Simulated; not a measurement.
## Polarisability and absorbance of two-dimensional Nb2CSe2 (model structure)

Wanted: the polarisability per area and the absorbance of a Nb2CSe2 (model structure) sheet. The cell was made here by substitution or stacking, whether or not such a phase is known.

Main program and level: unnamed code; DFT, PBE, plane-wave PAW, default files, scalar-relativistic, independent-particle optical response without local fields.

### 1. The structure

The cell holds 5 atoms: 2 Nb, 2 Se and 1 C. Cell: a = 3.418 Å, b = 3.418 Å, c = 34.788 Å, α = 90.0°, β = 90.0°, γ = 60.0°. All S replaced by Se in a single layer of Nb2CS2. Vacuum lies along c. The height across the vacuum is the one that the program set for its solve, not the one typed.

### 2. Relaxation

The structure was built or cut out here, so it is relaxed before any spectrum is computed.

This step: DFT, PBE, plane-wave PAW, default files, scalar-relativistic, relaxation.

input.yaml reads:

```yaml
crystal:
  lattice:
    - [3.41797068, 0.0, 0.0]
    - [1.70898534, 2.96004944, 0.0]
    - [0.0, 0.0, 21.26276667]
  atoms:
    - { symbol: Nb, position: [0.33333333, 0.33333333, 0.44915454] }
    - { symbol: Nb, position: [0.66666667, 0.66666667, 0.55084546] }
    - { symbol: Se, position: [0.33333333, 0.33333333, 0.62919746] }
    - { symbol: Se, position: [0.66666667, 0.66666667, 0.37080254] }
    - { symbol: C, position: [0.0, 0.0, 0.5] }
  periodic: [true, true, false]
kpoints:
  mp_grid: { grid: [9, 9, 1] }
scf:
  occupations: { method: fermi_dirac, width: 0.05 }
hamiltonian:
  xc: pbe
  pseudopotentials: { kind: paw }
output:
  forces: true
  stress: true
relax:
  f_tol: 0.02
  max_steps: 50
  cell: {}
```

Run with:

```sh
> dft run input.yaml --threads 4 --pin off --max-ram 8192MiB --backend cpu --events-out ev --progress --plain --runs-dir out
```

Numbers of over 12 decimals in the logs are rounded to 6 here.

Log:

```text
Warning: crystal.periodic: the lattice vector that does not repeat stood 0.000° off the slab's normal, 21.263 Å along it as the deck builds it. The run solves the slab on a vector along the normal, 34.788 Å long, with every atom where it was (on the deck's vector they left 15.77 Å outside them, and the widest stretch free of ions among them is 1.67 Å). A fractional position that the run reports is one of the run's ce [...]
crystal.periodic: the lattice vector that does not repeat stood 0.000° off the slab's normal, 21.263 Å along it as the deck builds it. The run solves the slab on a vector along the normal, 34.788 Å long, with every atom where it was (on the deck's vector they left 15.77 Å outside them, and the widest stretch free of ions among them is 1.67 Å). A fractional position that the run reports is one of the run's cell, which [...]
Engine: dft, x86_64-unknown-linux-gnu
Pseudopotentials: kind: paw
Pseudopotential: Nb, paw, valence charge 13, recommended cutoff 420 eV (normal), Nb.paw
Pseudopotential: Se, paw, valence charge 16, recommended cutoff 420 eV (normal), Se.paw
Pseudopotential: C, paw, valence charge 4, recommended cutoff 420 eV (normal), C.paw
Functional definition: PBE
  parameter kappa = 0.804
  parameter beta = 0.066725
  exchange = pbe_x(kappa = kappa, mu = beta*pi^2/3)
  correlation = pbe_c(beta = beta)
Crystal: 5 atoms, lattice volume = 351.967 Å³
Basis set: ecut = 420 eV, 6873 PW (Γ), exchange–correlation on 48×48×480 points (8 copies of the dense FFT grid, shifted against one another)
Bands: 38, of which v1, the nominal top of the filled ones, is band 31 counted from 1 (30 counted from 0)
Symmetry: 12 space group operations
Space group: P-3m1 (ITA 164), of the structure as read, at distance tolerance 7.1e-5 Å
k-points: 12 of 81
Non-local potential: Nb, projectors of the file, l = 0: 3, l = 1: 2, l = 2: 2, l = 3: 1
Non-local potential: Se, projectors of the file, l = 0: 2, l = 1: 2, l = 2: 3, l = 3: 1
Non-local potential: C, projectors of the file, l = 0: 2, l = 1: 2, l = 2: 1
PAW form: soft (Blöchl's): semilocal exchange-correlation on the pseudo side does not see the compensation charge
PAW one-centre angular grid: Nb, 590 points (default); XC on 64 Gauss nodes
PAW one-centre angular grid: Se, 590 points (default); XC on 64 Gauss nodes
PAW one-centre angular grid: C, 110 points (default); XC on 64 Gauss nodes
Initial density: superposition of atomic densities (neutral atoms: chi_scale 0, normalization atom), corrected by the library's trained network
Initial wavefunctions: pseudopotential atomic-orbital guess
Functional: x = pbe(κ = 0.804, μ = 0.219515), c = pbe(β = 0.066725)
SCF iter   1: F=—  HF=-20297.344531 eV  |F-HF|=—  |Δ(HF+E_count)|=         —  Δρ=2.65e-3  dr2=7.37e-2  ethr=1.77e-3  ⟨swp⟩=13.0  Hψ=2791  notcnv=0  defer=1
preconditioner: auto → LDOS  [insulator: Δε(μ)=0.225 eV  Ē_g=7.847 eV  σ=0.050 eV  W_gap=0.57  n_scr=22 (ndim 8)  ℏωp=10.1 eV  f_vac=0.738  D(μ)=1.16/eV (n_scr^D=8)  ε∞_Penn≈2.7  β→1.0]
SCF iter   2: F=—  HF=-20297.355858 eV  |F-HF|=—  |Δ(HF+E_count)|=   1.13e-2  Δρ=2.17e-3  dr2=1.07e-1  ethr=1.19e-4  ⟨swp⟩=4.1  Hψ=1218  notcnv=0  defer=14
SCF iter   3: F=—  HF=-20297.343535 eV  |F-HF|=—  |Δ(HF+E_count)|=   1.23e-2  Δρ=4.71e-4  dr2=2.47e-3  ethr=1.19e-4  ⟨swp⟩=3.0  Hψ=807  notcnv=0  defer=14
SCF iter   4: F=—  HF=-20297.342920 eV  |F-HF|=—  |Δ(HF+E_count)|=   6.15e-4  Δρ=1.85e-4  dr2=2.17e-4  ethr=3.99e-6  ⟨swp⟩=3.9  Hψ=878  notcnv=0  defer=14
SCF iter   5: F=—  HF=-20297.342862 eV  |F-HF|=—  |Δ(HF+E_count)|=   5.81e-5  Δρ=2.96e-5  dr2=6.64e-6  ethr=3.51e-7  ⟨swp⟩=3.5  Hψ=822  notcnv=0  defer=14
SCF iter   6: F=—  HF=-20297.342790 eV  |F-HF|=—  |Δ(HF+E_count)|=   7.19e-5  Δρ=1.32e-5  dr2=7.74e-7  ethr=1.07e-8  ⟨swp⟩=3.4  Hψ=1011  notcnv=0  defer=14
SCF iter   7: F=-20297.342790 eV  HF=-20297.342790 eV  |F-HF|=1.05e-7  |Δ(HF+E_count)|=   1.40e-7  Δρ=2.79e-6  dr2=2.41e-8  ethr=1.61e-10  ⟨swp⟩=8.7  Hψ=2412  notcnv=0
SCF 1 converged in 7 iterations: F = -20297.342790 eV  dr2 = 2.41e-8
  greatest PAW one-centre occupation: 1.000 electrons in one spin orbital (limit 2), on the Se atom at site 3 (counted from 0), in its partial waves of l = 2
relax step   1: F+E_penalty+E_count = -20297.34278984 eV  Δ(F+E_penalty+E_count) = +0.000e0 eV  max|allowed force component| = 1.550e0 eV/Å  Δτ_max = 0.0000 Å  P = -0.840 N/m  Ω = 351.967 Å³  fix = [c, alpha, beta]  reactions: c +0.000 N/m  (7 SCF iters, dr2 threshold 1.00e-7 eV, accepted)
Crystal: 5 atoms, lattice volume = 346.256 Å³
Basis set: ecut = 420 eV, 6777 PW (Γ), exchange–correlation on 48×48×480 points (8 copies of the dense FFT grid, shifted against one another)
Initial density: handed on by an earlier stage of this run
Initial wavefunctions: those handed on with the density
iter 1 solved again at ethr=3.20e-4 eV; its pass at ethr=3.10e-3 eV (dr2=1.98e-1 eV) is discarded
SCF iter   1: F=—  HF=-20297.678458 eV  |F-HF|=—  |Δ(HF+E_count)|=         —  Δρ=6.23e-3  dr2=2.00e-1  ethr=3.20e-4  ⟨swp⟩=2.4  Hψ=3143  notcnv=0
preconditioner: auto → LDOS  [insulator: Δε(μ)=0.254 eV  Ē_g=7.659 eV  σ=0.050 eV  W_gap=0.53  n_scr=22 (ndim 8)  ℏωp=10.2 eV  f_vac=0.726  D(μ)=0.94/eV (n_scr^D=6)  ε∞_Penn≈2.8  β→1.0]
SCF iter   2: F=—  HF=-20297.686066 eV  |F-HF|=—  |Δ(HF+E_count)|=   7.61e-3  Δρ=4.62e-3  dr2=2.72e-1  ethr=3.20e-4  ⟨swp⟩=4.2  Hψ=980  notcnv=0
SCF iter   3: F=—  HF=-20297.652364 eV  |F-HF|=—  |Δ(HF+E_count)|=   3.37e-2  Δρ=1.32e-3  dr2=1.78e-2  ethr=3.20e-4  ⟨swp⟩=3.1  Hψ=862  notcnv=0  defer=2
SCF iter   4: F=—  HF=-20297.650074 eV  |F-HF|=—  |Δ(HF+E_count)|=   2.29e-3  Δρ=2.44e-4  dr2=2.15e-4  ethr=2.86e-5  ⟨swp⟩=2.9  Hψ=817  notcnv=0  defer=5
SCF iter   5: F=—  HF=-20297.649922 eV  |F-HF|=—  |Δ(HF+E_count)|=   1.52e-4  Δρ=7.58e-5  dr2=1.83e-5  ethr=3.46e-7  ⟨swp⟩=3.7  Hψ=968  notcnv=0  defer=5
SCF iter   6: F=—  HF=-20297.649923 eV  |F-HF|=—  |Δ(HF+E_count)|=   1.17e-6  Δρ=2.57e-5  dr2=5.31e-6  ethr=2.95e-8  ⟨swp⟩=3.7  Hψ=1011  notcnv=0  defer=5
SCF iter   7: F=-20297.649923 eV  HF=-20297.649923 eV  |F-HF|=4.65e-8  |Δ(HF+E_count)|=   7.91e-7  Δρ=4.68e-6  dr2=5.86e-8  ethr=8.06e-10  ⟨swp⟩=6.1  Hψ=2546  notcnv=0
SCF 2 converged in 7 iterations: F = -20297.649923 eV  dr2 = 5.86e-8
relax step   2: F+E_penalty+E_count = -20297.64992261 eV  Δ(F+E_penalty+E_count) = -3.071e-1 eV  max|allowed force component| = 1.066e-1 eV/Å  Δτ_max = 0.1947 Å  P = -4.754 N/m  Ω = 346.256 Å³  energy of the carried Pulay correction = +6.392e-4 eV  fix = [c, alpha, beta]  reactions: c -0.000 N/m  (7 SCF iters, dr2 threshold 5.00e-7 eV, accepted)
Crystal: 5 atoms, lattice volume = 337.917 Å³
Basis set: ecut = 420 eV, 6645 PW (Γ), exchange–correlation on 48×48×480 points (8 copies of the dense FFT grid, shifted against one another)
iter 1 solved again at ethr=4.12e-5 eV; its pass at ethr=3.10e-3 eV (dr2=2.55e-2 eV) is discarded
SCF iter   1: F=—  HF=-20297.701778 eV  |F-HF|=—  |Δ(HF+E_count)|=         —  Δρ=1.60e-3  dr2=2.64e-2  ethr=4.12e-5  ⟨swp⟩=2.7  Hψ=3227  notcnv=0
preconditioner: auto → LDOS  [insulator: Δε(μ)=0.150 eV  Ē_g=7.699 eV  σ=0.050 eV  W_gap=0.59  n_scr=22 (ndim 8)  ℏωp=10.3 eV  f_vac=0.726  D(μ)=0.86/eV (n_scr^D=6)  ε∞_Penn≈2.8  β→1.0]
SCF iter   2: F=—  HF=-20297.707163 eV  |F-HF|=—  |Δ(HF+E_count)|=   5.38e-3  Δρ=2.19e-3  dr2=6.74e-2  ethr=4.12e-5  ⟨swp⟩=3.4  Hψ=918  notcnv=0  recentre
SCF iter   3: F=—  HF=-20297.698098 eV  |F-HF|=—  |Δ(HF+E_count)|=   9.07e-3  Δρ=4.12e-4  dr2=1.44e-3  ethr=4.12e-5  ⟨swp⟩=2.8  Hψ=858  notcnv=0  defer=5
SCF iter   4: F=—  HF=-20297.697954 eV  |F-HF|=—  |Δ(HF+E_count)|=   1.44e-4  Δρ=8.59e-5  dr2=5.49e-5  ethr=2.33e-6  ⟨swp⟩=3.1  Hψ=810  notcnv=0  defer=7
SCF iter   5: F=—  HF=-20297.697825 eV  |F-HF|=—  |Δ(HF+E_count)|=   1.28e-4  Δρ=3.18e-5  dr2=3.03e-6  ethr=8.86e-8  ⟨swp⟩=3.1  Hψ=824  notcnv=0  defer=7
SCF iter   6: F=—  HF=-20297.697826 eV  |F-HF|=—  |Δ(HF+E_count)|=   1.72e-7  Δρ=1.87e-5  dr2=1.92e-6  ethr=8.06e-10  ⟨swp⟩=8.7  Hψ=2438  notcnv=0
SCF iter   7: F=-20297.697825 eV  HF=-20297.697825 eV  |F-HF|=3.08e-7  |Δ(HF+E_count)|=   2.95e-7  Δρ=9.44e-6  dr2=3.63e-7  ethr=8.06e-10  ⟨swp⟩=4.7  Hψ=1897  notcnv=0
SCF 3 converged in 7 iterations: F = -20297.697825 eV  dr2 = 3.63e-7
relax step   3: F+E_penalty+E_count = -20297.69782503 eV  Δ(F+E_penalty+E_count) = -4.790e-2 eV  max|allowed force component| = 1.175e-1 eV/Å  Δτ_max = 0.0215 Å  P = -1.912 N/m  Ω = 337.917 Å³  energy of the carried Pulay correction = +1.591e-3 eV  fix = [c, alpha, beta]  reactions: c -0.000 N/m  (7 SCF iters, dr2 threshold 5.00e-7 eV, accepted)
[...]
relax step   4: F+E_penalty+E_count = -20297.70645240 eV  Δ(F+E_penalty+E_count) = -8.627e-3 eV  max|allowed force component| = 4.253e-2 eV/Å  Δτ_max = 0.0123 Å  P = +0.095 N/m  Ω = 332.852 Å³  energy of the carried Pulay correction = +2.181e-3 eV  fix = [c, alpha, beta]  reactions: c +0.000 N/m  (6 SCF iters, dr2 threshold 5.00e-7 eV, accepted)
[...]
relax step   5: F+E_penalty+E_count = -20297.70650926 eV  Δ(F+E_penalty+E_count) = -5.686e-5 eV  max|allowed force component| = 8.547e-4 eV/Å  Δτ_max = 0.0019 Å  P = -0.004 N/m  Ω = 333.176 Å³  energy of the carried Pulay correction = +2.143e-3 eV  fix = [c, alpha, beta]  reactions: c -0.000 N/m  (5 SCF iters, dr2 threshold 1.13e-7 eV, accepted)
Initial wavefunctions: pseudopotential atomic-orbital guess (no wavefunctions were taken with the density)
iter 1 solved again at ethr=2.78e-7 eV; its pass at ethr=3.10e-3 eV (dr2=1.73e-4 eV) is discarded
SCF iter   1: F=—  HF=-20297.704930 eV  |F-HF|=—  |Δ(HF+E_count)|=         —  Δρ=5.68e-5  dr2=1.67e-6  ethr=2.78e-7  ⟨swp⟩=6.2  Hψ=4782  notcnv=0
preconditioner: auto → LDOS  [insulator: Δε(μ)=0.218 eV  Ē_g=7.766 eV  σ=0.050 eV  W_gap=0.67  n_scr=22 (ndim 8)  ℏωp=10.4 eV  f_vac=0.726  D(μ)=0.79/eV (n_scr^D=6)  ε∞_Penn≈2.8  β→1.0]
SCF iter   2: F=—  HF=-20297.704821 eV  |F-HF|=—  |Δ(HF+E_count)|=   1.09e-4  Δρ=1.70e-5  dr2=1.38e-6  ethr=2.69e-9  ⟨swp⟩=4.0  Hψ=1146  notcnv=0
SCF iter   3: F=—  HF=-20297.704820 eV  |F-HF|=—  |Δ(HF+E_count)|=   2.90e-7  Δρ=8.35e-6  dr2=4.04e-7  ethr=2.23e-9  ⟨swp⟩=3.8  Hψ=1067  notcnv=0
SCF iter   4: F=—  HF=-20297.704820 eV  |F-HF|=—  |Δ(HF+E_count)|=   5.51e-8  Δρ=1.88e-6  dr2=1.49e-8  ethr=6.51e-10  ⟨swp⟩=3.0  Hψ=720  notcnv=0
SCF iter   5: F=—  HF=-20297.704820 eV  |F-HF|=—  |Δ(HF+E_count)|=   4.29e-9  Δρ=5.41e-7  dr2=1.29e-9  ethr=2.41e-11  ⟨swp⟩=3.3  Hψ=1023  notcnv=0
SCF iter   6: F=—  HF=-20297.704820 eV  |F-HF|=—  |Δ(HF+E_count)|=  2.26e-10  Δρ=1.07e-7  dr2=2.31e-10  ethr=2.08e-12  ⟨swp⟩=3.5  Hψ=996  notcnv=0
SCF iter   7: F=-20297.704820 eV  HF=-20297.704820 eV  |F-HF|=2.18e-10  |Δ(HF+E_count)|=  1.02e-10  Δρ=2.45e-8  dr2=1.59e-12  ethr=1.00e-12  ⟨swp⟩=9.0  Hψ=3062  notcnv=0
SCF 6 converged in 7 iterations: F = -20297.704820 eV  dr2 = 1.59e-12
relax step   6: F+E_penalty+E_count = -20297.70482027 eV  Δ(F+E_penalty+E_count) = +1.689e-3 eV  max|allowed force component| = 7.896e-4 eV/Å  Δτ_max = 0.0000 Å  P = -0.027 N/m  Ω = 333.176 Å³  fix = [c, alpha, beta]  reactions: c -0.000 N/m  stress off target by 2.67e-2 N/m on what of the cell is left free  SCF on the basis re-selected at this cell (its energy is not comparable with the rows above)  (7 SCF iters)
basis re-selected at this cell: Δ(F+E_penalty+E_count) = +1.689e-3 eV, ΔP = -0.023 N/m vs the last step (what re-selecting the basis moved, of the pressure what is left beyond the Pulay correction that the steps carried, after the strain that the cell walked since its last selection, with what the two solves' SCF thresholds leave and, on support functions, any second-order correction that the steps lacked; it is no m [...]
SCF converged after 7 iterations
Free energy (F): -20297.704820 eV
Harris-Foulkes:  -20297.704820 eV  (|F-HF|=2.18e-10)
Internal energy: -20297.697995 eV  (E = F + TS)
E sigma→0 (E₀):  -20297.701407 eV
Entropy (-TS):   -0.006826 eV (-1.365 meV/atom)
Fermi energy:    -5.074400 eV
--- Per-component energies (eV) ---
  E_band       = -2001.730768
  E_kinetic    = 1113.687686
  E_local      = -225089.241277  (includes V_loc(G=0)·N_el)
  E_nonlocal   = -928.766804
  E_hartree    = 111684.030036
  E_xc         = -609.242917
  E_vxc        = -684.104012  (∫ρ·V_xc dr)
  E_paw        = -10066.800347  (= ΣΔE_a)
  E_vpaw       = 218.634713  (= ΣTr[D̂ρ^β])
  E_aug_tail   = -0.001149  (compensation charges beyond the density's cutoff)
  E_ewald      = 103598.636777
  E_smearing   = -0.006826  (= −TS)
  E_closure    = -0.000000  (closes the sum)
  Σ components = -20297.704820   (vs F -20297.704820, Δ=0.00e0)
--- Forces (eV/Å), atoms counted from 1 ---
  atom   1  Nb    -0.00000000     0.00000000     0.00078961
  atom   2  Nb     0.00000000    -0.00000000    -0.00078961
  atom   3  Se     0.00000000    -0.00000000    -0.00002173
  atom   4  Se    -0.00000000     0.00000000     0.00002173
  atom   5  C     -0.00000000    -0.00000000     0.00000000
  max |Σ_I F_I| component: 2.31e-18 eV/Å
--- 2D stress c σ (N/m, compression-positive) ---
       -0.026685       0.000000      -0.000000
       -0.000000      -0.026685       0.000000
       -0.000000       0.000000      -0.000000
  P = ½ c Tr σ = -0.0267 N/m
--- Relaxed structure (5 steps of the walk, 5 accepted, 1 SCFs on fresh bases) ---
  F+E_penalty+E_count = -20297.70482027 eV   max|allowed force component| = 7.896e-4 eV/Å   (the final SCF, on the basis selected at the relaxed cell)
  cell:  # Å, volume = 333.1765 Å³
    - [3.325483, 0.0, 0]
    - [1.662741, 2.879953, 0]
    - [0, 0, 34.788382]
  atoms:
    - { symbol: Nb, position: [0.333333, 0.333333, 0.272196] }
    - { symbol: Nb, position: [0.666667, 0.666667, 0.339007] }
    - { symbol: Se, position: [0.333333, 0.333333, 0.391091] }
    - { symbol: Se, position: [0.666667, 0.666667, 0.220112] }
    - { symbol: C, position: [0, 0, 0.305602] }
```

Wall time 8.2 s (4 threads of Intel Xeon 6975P-C (Granite Rapids), shared host); peak memory 0.79 GiB.

With the open boundary the program solves in a cell lengthened to 34.8 Å along the normal; volumes below are of that cell.

The steps of the relaxation:

```csv
step,energy less that of the first step (eV),largest force component (eV/Å),volume (Å³)
1,0.0000,1.5498,351.97
2,-0.3071,0.1066,346.26
3,-0.3550,0.1175,337.92
4,-0.3637,0.0425,332.85
5,-0.3637,0.0009,333.18
6*,-0.3620,0.0008,333.18
```

Relaxation steps marked * repeat the geometry before them on a plane-wave basis chosen anew for their cell, so energy and pressure can jump there.

Forces are held to the 12 operations that the run works with; a distortion that breaks them can't arise in this run.

```csv
cell as run,before,after,change
a (Å),3.418,3.325,-2.7 %
b (Å),3.418,3.325,-2.7 %
```

The atoms that moved most (Å, along periodic axes as changes of fractional coordinates times the final cell, across vacuum about the mean position):

```csv
atom,dx,dy,dz,length
Se4,0.000,0.000,-0.227,0.227
Se3,0.000,0.000,0.227,0.227
Nb2,0.000,0.000,0.081,0.081
Nb1,0.000,0.000,-0.081,0.081
```

The relaxed structure:

```cif
data_structure
_symmetry_space_group_name_H-M 'P 1'
_symmetry_Int_Tables_number 1
_cell_length_a 3.3255
_cell_length_b 3.3255
_cell_length_c 34.7884
_cell_angle_alpha 90.000
_cell_angle_beta 90.000
_cell_angle_gamma 60.000
_cell_volume 333.18
loop_
_atom_site_label
_atom_site_type_symbol
_atom_site_fract_x
_atom_site_fract_y
_atom_site_fract_z
_atom_site_occupancy
Nb1 Nb 0.33333 0.33333 0.27220 1
Nb2 Nb 0.66667 0.66667 0.33901 1
Se3 Se 0.33333 0.33333 0.39109 1
Se4 Se 0.66667 0.66667 0.22011 1
C5 C 0.00000 0.00000 0.30560 1
```

The relaxation ends with a largest force component of 7.9e-4 eV/Å.

### 3. Ground state and bands

First the ground state: is it a metal or has it a gap?

This step: DFT, PBE, plane-wave PAW, default files, scalar-relativistic, ground state.

The cell differs from the one that the last finished run ended in (c 34.788 → 20.950 Å).

input.yaml reads:

```yaml
crystal:
  lattice:
    - [3.3254829295, 0.0, 0.0]
    - [1.6627414647, 2.8799526968, 0.0]
    - [0.0, 0.0, 20.95]
  atoms:
    - { symbol: Nb, position: [0.3333333333, 0.3333333333, 0.4445292573] }
    - { symbol: Nb, position: [0.6666666667, 0.6666666667, 0.5554707427] }
    - { symbol: Se, position: [0.3333333333, 0.3333333333, 0.6419596905] }
    - { symbol: Se, position: [0.6666666667, 0.6666666667, 0.3580403095] }
    - { symbol: C, position: [0.0, 0.0, 0.5] }
kpoints:
  mp_grid: { grid: [9, 9, 1] }
  band_path:
    path:
      - [0.0, 0.0, 0.0]
      - [0.0, -0.5, 0.0]
      - [0.33333333, -0.33333333, 0.0]
      - [0.0, 0.0, 0.0]
    npoints: 20
scf:
  occupations: { method: fermi_dirac, width: 0.05 }
  n_extra_bands: 9
hamiltonian:
  xc: pbe
  pseudopotentials: { kind: paw }
output:
  forces: true
  stress: true
  populations: true
  write_bands: true
```

Log:

```text
[...]
Crystal: 5 atoms, lattice volume = 200.643 Å³
Basis set: ecut = 420 eV, 3983 PW (Γ), exchange–correlation on 48×48×288 points (8 copies of the dense FFT grid, shifted against one another)
Bands: 40, of which v1, the nominal top of the filled ones, is band 31 counted from 1 (30 counted from 0)
Symmetry: 12 space group operations
[...]
k-points: 12 of 81
[...]
SCF iter   1: F=—  HF=-20297.715224 eV  |F-HF|=—  |Δ(HF+E_count)|=         —  Δρ=3.29e-3  dr2=1.30e-1  ethr=1.77e-3  ⟨swp⟩=8.1  Hψ=2159  notcnv=0  defer=4
[...]
SCF iter   7: F=-20297.704791 eV  HF=-20297.704791 eV  |F-HF|=4.66e-8  |Δ(HF+E_count)|=   5.26e-7  Δρ=4.59e-6  dr2=2.89e-8  ethr=1.61e-10  ⟨swp⟩=14.6  Hψ=2606  notcnv=0
SCF 1 converged in 7 iterations: F = -20297.704791 eV  dr2 = 2.89e-8
[...]
NSCF: frozen V_eff on 61 k-points
SCF converged after 7 iterations
Free energy (F): -20297.704791 eV
[...]
Internal energy: -20297.697965 eV  (E = F + TS)
E sigma→0 (E₀):  -20297.701378 eV
Entropy (-TS):   -0.006826 eV (-1.365 meV/atom)
Fermi energy:    2.891882 eV
[...]
--- Forces (eV/Å), atoms counted from 1 ---
  atom   1  Nb    -0.00000000    -0.00000000     0.00067977
  atom   2  Nb     0.00000000     0.00000000    -0.00067977
  atom   3  Se    -0.00000000    -0.00000000    -0.00003335
  atom   4  Se     0.00000000     0.00000000     0.00003335
  atom   5  C      0.00000000     0.00000000     0.00000000
  max |Σ_I F_I| component: 9.25e-18 eV/Å
--- Stress (GPa, compression-positive) ---
       -0.012662       0.000000      -0.000000
        0.000000      -0.012662       0.000000
       -0.000000      -0.000000      -0.001521
  P = ⅓ Tr σ = -0.0089 GPa (-0.089 kbar)
--- Band table (eV; the first three rows and the last of 12) ---
  k-point 0: bands = [... 27 lower, 1.6122, 2.2130, 2.2130, 2.7158, 3.6214, 3.6214, 4.5568, 4.5568, ... 5 higher]
  k-point 1: bands = [... 27 lower, 1.7004, 1.7391, 1.8808, 2.3601, 3.5759, 3.6329, 4.5898, 4.8906, ... 5 higher]
  k-point 2: bands = [... 27 lower, 0.9818, 1.3452, 1.5495, 2.0100, 3.6023, 3.7460, 4.7456, 4.9054, ... 5 higher]
  k-point 11: bands = [... 27 lower, -0.4506, -0.1466, -0.1466, 3.4206, 3.6458, 3.6458, 5.3960, 5.4399, ... 5 higher]
--- Löwdin populations: 5 sites ---
  site symbol       q [e]
     0     Nb     12.4971
     1     Nb     12.4971
     2     Se     16.0796
     3     Se     16.0796
     4      C      4.6507
  spilling = 0.003162 (of n_electrons = 62.000000)
```

It took 2 s on 4 threads; peak memory 0.67 GiB.

Numbers from this step:

- free energy: -20297.7048 eV
- Fermi energy: 2.892 eV
- electrons: 62
- symmetry operations: 12
- gap on the path: 0 eV

There are states at the Fermi level within the smearing, so the occupations stay smeared and the carriers get a Drude term.

Electronic bands along the path, in eV, zero at the Fermi level; # counts the bands kept:

```csv
point,#8,#9,#10,#11,#12,#13,#14,#15
Γ,-1.28,-0.68,-0.68,-0.18,0.73,0.73,1.67,1.67
halfway,-1.98,-1.60,-1.54,-0.86,0.78,0.94,1.84,2.11
M,-2.31,-2.17,-1.67,-0.81,1.79,1.84,2.50,2.57
halfway,-2.71,-2.63,-2.46,-0.64,1.37,1.73,2.18,2.77
K,-3.34,-3.04,-3.04,0.53,0.75,0.75,2.50,2.55
halfway,-2.47,-1.87,-1.85,-0.52,-0.06,1.61,2.03,2.36
Γ,-1.28,-0.68,-0.68,-0.18,0.73,0.73,1.67,1.67
```

(Part 1 of 2 ends here.)

[Logs are printed without paths, hosts, clocks, repeated set-up lines and the standing remarks that a program may print on its own settings, such as how far it seeks lower states.]

[Hosts, paths, dates, database ids (printed as entryN), source tags and the programs' standing remarks are cut or masked in the printed files.]
